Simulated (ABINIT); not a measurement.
# Mg2Si (Fm-3m): G0W0 with ABINIT, start to end

Wanted: ground state, empty states, screening and self-energy for Mg2Si (Fm-3m).

Method: LDA and many-body steps on it, plane waves, in ABINIT 10.8.3.

Most raw output is cut from this account.

## 1. Starting point

Symmetry: Fm-3m, No. 225, cubic system. Conventional cell: a = 6.350 Å, b = 6.350 Å, c = 6.350 Å, α = 90.00°, β = 90.00°, γ = 90.00°. Nearest to Mg lie 4 Si at 2.75 Å. Si has 8 Mg at 2.75 Å nearest. Farther neighbours are not listed.

The cell and positions come from the Crystallography Open Database and are kept as given unless a step says otherwise.

## 2. Ground state

This step: ABINIT 10.8.3; DFT, LDA, plane waves, norm-conserving pseudopotentials.

The ground-state density comes first.

File run.abi:

```
acell 3*1.0 Angstrom
rprim 
  -0.000000000000 3.175000000000 3.175000000000
  3.175000000000 -0.000000000000 3.175000000000
  3.175000000000 3.175000000000 -0.000000000000
ntypat 2
znucl 12 14
natom 3
typat 1 1 2
xred 
  0.250000000000 0.250000000000 0.250000000000
  0.750000000000 0.750000000000 0.750000000000
  0.000000000000 0.000000000000 0.000000000000
pp_dirpath "pseudos"
pseudos "Mg.upf, Si.upf"
ecut 38
ngkpt 6 6 6
nshiftk 1
shiftk 0 0 0
kptopt 1
chksymbreak 0
nband 17
occopt 1
tolvrs 1e-10
nstep 60
prtwf 0
indata_prefix "in"
outdata_prefix "out"
tmpdata_prefix "tmp"
```

Started as:

```bash
OMP_NUM_THREADS=1 mpirun -n 4 abinit run.abi > log
```

Wall time 11 s (4 MPI ranks of Arm Neoverse V1, shared host); peak memory 0.34 GiB; 45 s of CPU time.

Numbers from this step:

| Quantity | Value |
| --- | --- |
| total energy | -3342.6108 eV |
| gap | 0.1581 eV |
| k of the valence top | 0, 0, 0 |
| k of the conduction bottom | 0.5, 0.5, 0 |
| least direct gap | 1.714 eV |
| pressure | -2.889 GPa |

The gap is indirect, with the least direct gap 1.56 eV higher.

The cutoff was set for levels, not for stress, so the pressure can be off by some GPa.

## 3. Bands along the symmetry lines

The cheap functional maps the bands first; the places of the edges decide which points the dearer methods must see.

File run.abi:

```
acell 3*1.0 Angstrom
rprim 
  -0.000000000000 3.175000000000 3.175000000000
  3.175000000000 -0.000000000000 3.175000000000
  3.175000000000 3.175000000000 -0.000000000000
ntypat 2
znucl 12 14
natom 3
typat 1 1 2
xred 
  0.250000000000 0.250000000000 0.250000000000
  0.750000000000 0.750000000000 0.750000000000
  0.000000000000 0.000000000000 0.000000000000
pp_dirpath "pseudos"
pseudos "Mg.upf, Si.upf"
ecut 38
iscf -2
irdden 1
kptopt 0
nkpt 50
kpt 
  0.00000000 0.00000000 0.00000000
  0.06250000 0.00000000 0.06250000
  0.12500000 0.00000000 0.12500000
  0.18750000 0.00000000 0.18750000
  0.25000000 0.00000000 0.25000000
  0.31250000 0.00000000 0.31250000
  0.37500000 0.00000000 0.37500000
  0.43750000 0.00000000 0.43750000
  0.50000000 0.00000000 0.50000000
  0.51562500 0.03125000 0.51562500
  0.53125000 0.06250000 0.53125000
  0.54687500 0.09375000 0.54687500
  0.56250000 0.12500000 0.56250000
  0.57812500 0.15625000 0.57812500
  0.59375000 0.18750000 0.59375000
  0.60937500 0.21875000 0.60937500
  0.62500000 0.25000000 0.62500000
  0.37500000 0.37500000 0.75000000
  0.32812500 0.32812500 0.65625000
  0.28125000 0.28125000 0.56250000
  0.23437500 0.23437500 0.46875000
  0.18750000 0.18750000 0.37500000
  0.14062500 0.14062500 0.28125000
  0.09375000 0.09375000 0.18750000
  0.04687500 0.04687500 0.09375000
  0.00000000 0.00000000 0.00000000
  0.06250000 0.06250000 0.06250000
  0.12500000 0.12500000 0.12500000
  0.18750000 0.18750000 0.18750000
  0.25000000 0.25000000 0.25000000
  0.31250000 0.31250000 0.31250000
  0.37500000 0.37500000 0.37500000
  0.43750000 0.43750000 0.43750000
  0.50000000 0.50000000 0.50000000
  0.50000000 0.46875000 0.53125000
  0.50000000 0.43750000 0.56250000
  0.50000000 0.40625000 0.59375000
  0.50000000 0.37500000 0.62500000
  0.50000000 0.34375000 0.65625000
  0.50000000 0.31250000 0.68750000
  0.50000000 0.28125000 0.71875000
  0.50000000 0.25000000 0.75000000
  0.50000000 0.21875000 0.71875000
  0.50000000 0.18750000 0.68750000
  0.50000000 0.15625000 0.65625000
  0.50000000 0.12500000 0.62500000
  0.50000000 0.09375000 0.59375000
  0.50000000 0.06250000 0.56250000
  0.50000000 0.03125000 0.53125000
  0.50000000 0.00000000 0.50000000
istwfk *1
nband 22
nbdbuf 5
tolwfr 1e-07
nstep 50
prtwf 0
prtvol 0
indata_prefix "in"
outdata_prefix "out"
tmpdata_prefix "tmp"
```

The job ended after 16 s (4 MPI ranks; peak memory 0.35 GiB).

This step gave:

| Item | Value |
| --- | --- |
| gap | 0.1581 eV |
| k of the valence top | 0, 0, 0 |
| k of the conduction bottom | 0.5, 0, 0.5 |
| least direct gap | 1.714 eV |

The gap is 0.158 eV, as in the run before at this level.

Electronic bands along the path, in eV, zero at the top of the highest filled band:

| point | band 9 | band 10 | band 11 | band 12 | band 13 | band 14 | band 15 | band 16 |
| --- | --- | --- | --- | --- | --- | --- | --- | --- |
| Γ | -9.14 | 0.00 | 0.00 | 0.00 | 1.71 | 2.50 | 2.50 | 2.50 |
| halfway | -8.41 | -2.46 | -1.26 | -1.26 | 1.12 | 1.74 | 4.73 | 4.73 |
| X | -7.14 | -4.48 | -1.96 | -1.96 | 0.16 | 0.30 | 7.83 | 7.83 |
| halfway | -7.13 | -4.37 | -2.62 | -1.87 | 0.32 | 1.19 | 6.99 | 7.18 |
| U | -7.16 | -4.05 | -3.47 | -1.64 | 0.62 | 2.92 | 5.82 | 5.97 |
| jump to K | -7.16 | -4.05 | -3.47 | -1.64 | 0.62 | 2.92 | 5.82 | 5.97 |
| halfway | -8.34 | -2.93 | -1.99 | -0.39 | 2.28 | 3.29 | 3.40 | 3.72 |
| Γ | -9.14 | 0.00 | 0.00 | 0.00 | 1.71 | 2.50 | 2.50 | 2.50 |
| halfway | -8.59 | -2.82 | -0.44 | -0.44 | 1.53 | 2.97 | 2.97 | 4.72 |
| L | -7.70 | -4.79 | -0.71 | -0.71 | 1.12 | 2.51 | 2.51 | 4.91 |
| halfway | -7.44 | -4.41 | -2.52 | -1.48 | 2.11 | 2.31 | 4.45 | 5.00 |
| W | -7.09 | -3.64 | -3.64 | -2.67 | 2.65 | 3.48 | 3.48 | 3.83 |
| halfway | -7.12 | -4.26 | -2.69 | -2.38 | 1.13 | 1.41 | 5.80 | 5.93 |
| X | -7.14 | -4.48 | -1.96 | -1.96 | 0.16 | 0.30 | 7.83 | 7.83 |

## 4. Empty states on the mesh, 4×4×4 mesh, 240 bands

The sums over transitions need many empty states on a uniform mesh; this step solves for them.

File run.abi:

```
acell 3*1.0 Angstrom
rprim 
  -0.000000000000 3.175000000000 3.175000000000
  3.175000000000 -0.000000000000 3.175000000000
  3.175000000000 3.175000000000 -0.000000000000
ntypat 2
znucl 12 14
natom 3
typat 1 1 2
xred 
  0.250000000000 0.250000000000 0.250000000000
  0.750000000000 0.750000000000 0.750000000000
  0.000000000000 0.000000000000 0.000000000000
pp_dirpath "pseudos"
pseudos "Mg.upf, Si.upf"
ecut 38
ngkpt 4 4 4
nshiftk 1
shiftk 0 0 0
kptopt 1
chksymbreak 0
irdden 1
istwfk *1
nband 240
prtvol 0
optdriver 6
gwr_task "HDIAGO"
paral_kgb 0
occopt 1
indata_prefix "in"
outdata_prefix "out"
tmpdata_prefix "tmp"
```

Run time: 2.4 min. Hardware: 4 MPI ranks; peak memory 5.3 GiB; 9.6 min of CPU time.

Numbers from this step:

```yaml
gap: 0.1581 eV
k_of_the_valence_top: 0, 0, 0
k_of_the_conduction_bottom: 0.5, 0.5, 0
least_direct_gap: 1.713 eV
k_points_computed: 8
lowest_point_of_the_top_converged_band_above_the_valence_top: 120.8073 eV
```

On this mesh the gap is 0.158 eV.

## 5. Screening, 4×4×4 mesh, 232 bands, screening to 179.6 eV

The RPA dielectric matrix is built and inverted for each q.

This step: RPA screening on LDA, plane waves, norm-conserving pseudopotentials.

Changes to run.abi since step 4:

```diff
@@ -21,10 +21,11 @@
 chksymbreak 0
-irdden 1
 istwfk *1
-nband 240
-prtvol 0
-optdriver 6
-gwr_task "HDIAGO"
-paral_kgb 0
 occopt 1
+irdwfk 1
+optdriver 3
+nband 232
+ecuteps 6.6
+inclvkb 2
+awtr 1
+symchi 1
 indata_prefix "in"
```

Elapsed: 2.1 min, on 4 MPI ranks; peak memory 2.2 GiB.

Numbers from this step:

```yaml
eps_infinity_with_local_fields_on_this_mesh_along_the_program_s_q_direction: 30.89
the_same_without_local_fields: 35.11
plasma_frequency: 22.74 eV
plane_waves_in_the_screening_matrix: 339
```

Local fields lower ε∞ by 12 %.

## 6. Self-energy, 4×4×4 mesh, 232 bands, screening to 179.6 eV

The self-energy is evaluated for the states that the input lists, and the levels follow from it, in one-shot runs by the linearised quasiparticle equation.

This step: G0W0 on LDA, plane waves, norm-conserving pseudopotentials.

Changes to run.abi since step 5:

```diff
@@ -24,8 +24,29 @@
 irdwfk 1
-optdriver 3
+optdriver 4
 nband 232
+gwcalctyp 0
+ecutsigx 38
+symsigma 1
+nkptgw 8
+kptgw 
+  0.0000000000 0.0000000000 0.0000000000
+  0.2500000000 0.0000000000 0.0000000000
+  0.5000000000 0.0000000000 0.0000000000
+  0.2500000000 0.2500000000 0.0000000000
+  0.5000000000 0.2500000000 0.0000000000
+  -0.2500000000 0.2500000000 0.0000000000
+  0.5000000000 0.5000000000 0.0000000000
+  -0.2500000000 0.5000000000 0.2500000000
+bdgw 
+  9 16
+  9 16
+  9 16
+  9 16
+  9 16
+  9 16
+  9 16
+  9 16
 ecuteps 6.6
-inclvkb 2
-awtr 1
-symchi 1
+irdscr 1
+ppmodel 1
 indata_prefix "in"
```

Run time: 6.9 min. Hardware: 4 MPI ranks; peak memory 2.3 GiB; 28 min of CPU time.

This step gave:

```yaml
g0w0_gap_on_the_mesh: 0.7060 eV
starting_gap_on_the_mesh: 0.1581 eV
k_of_the_valence_top: 0, 0, 0
k_of_the_conduction_bottom: 0.5, 0.5, 0
z_at_the_valence_top: 0.753
z_at_the_conduction_bottom: 0.777
least_direct_g0w0_gap_on_the_computed_points: 2.266 eV
```

The gap on the mesh goes from 0.16 eV to 0.71 eV, a correction of +0.55 eV.

Limits: finite bands, cutoff and mesh; coarse k mesh. v1 is the top filled band, c1 the lowest empty one. The levels before and after the correction (eV, zero at the valence-band top of each column):

|  | conduction bottom | valence top |
| --- | --- | --- |
| Kohn-Sham | 0.16 | 0.00 |
| G0W0 | 0.71 | 0.00 |

|  | level | energy (eV) |
| --- | --- | --- |
| Kohn-Sham | Γ v3-v1 | 0.000 |
| Kohn-Sham | Γ c1 | 1.713 |
| Kohn-Sham | Γ c2-c3 | 2.504 |
| Kohn-Sham | (0.5 0.5 0) v3 | -4.478 |
| Kohn-Sham | (0.5 0.5 0) v2-v1 | -1.956 |
| Kohn-Sham | (0.5 0.5 0) c1 | 0.158 |
| Kohn-Sham | (0.5 0.5 0) c2 | 0.299 |
| Kohn-Sham | (0.5 0.5 0) c3 | 7.826 |
| G0W0 | Γ v3-v1 | 0.000 |
| G0W0 | Γ c1 | 2.266 |
| G0W0 | Γ c2-c3 | 3.307 |
| G0W0 | (0.5 0.5 0) v3 | -4.355 |
| G0W0 | (0.5 0.5 0) v2-v1 | -1.898 |
| G0W0 | (0.5 0.5 0) c1 | 0.706 |
| G0W0 | (0.5 0.5 0) c2 | 1.083 |
| G0W0 | (0.5 0.5 0) c3 | 8.269 |

## 7. Where the time went

Times are wall times on 4 MPI ranks of Arm Neoverse V1, shared host, good to a factor of about two.

| step | time | share | memory (GiB) |
| --- | --- | --- | --- |
| ground state | 11 s | 2 % | 0.34 |
| bands along the symmetry lines | 16 s | 2 % | 0.35 |
| empty states on the mesh | 2.4 min | 20 % | 5.3 |
| screening | 2.1 min | 17 % | 2.2 |
| self-energy | 6.9 min | 58 % | 2.3 |

## 8. Summary of results

```json
{
  "LDA gap": "0.16 eV, indirect",
  "G0W0 gap on the mesh": "0.71 eV",
  "GW settings": "4×4×4 mesh, 232 bands, screening to 179.6 eV, Godby-Needs plasmon pole",
  "known limits": "not at the basis limit; mesh may overstate the screening; coarse k mesh"
}
```

G0W0 moves the gap on the mesh from 0.16 eV to 0.71 eV (+0.55 eV), with Z of 0.75 and 0.78 at the edges. Local fields lower the RPA ε∞ on this mesh from 35.11 to 30.89. The dearest step here is «self-energy». Bands and cutoff are finite, so the gap is not at the basis limit. The miss can reach some tenths of an eV and take either sign; the mesh is an error of its own. The 4×4×4 mesh is coarse for this cell, which bears on the long-range parts of exchange and screening. The RPA ε∞ on this mesh reaches over 25; with a narrow direct gap a coarse mesh can overstate it, and the correction is then too small.

[Paths, hosts, dates, memory and timing lines, banners, echoed tables and standing remarks are left out of the program output.]

[Logs are printed without paths, hosts, clocks, repeated set-up lines and the standing remarks that a program may print on its own settings, such as how far it seeks lower states.]

[Runs of the session that timed out or met a known fault of the program may be left out.]

[Hosts, paths, dates, database ids (printed as entryN), source tags and the programs' standing remarks are cut or masked in the printed files.]

[G0W0 gaps are taken among the corrected bands and points alone; a level outside them can change the order at an edge.]

[Where the unnamed code stands beside ABINIT at settings called matched, ABINIT's density can come from a denser mesh and the files from another edition; pairs whose starting gaps differed by over 0.03 eV were left out, so agreement reads better than it is.]
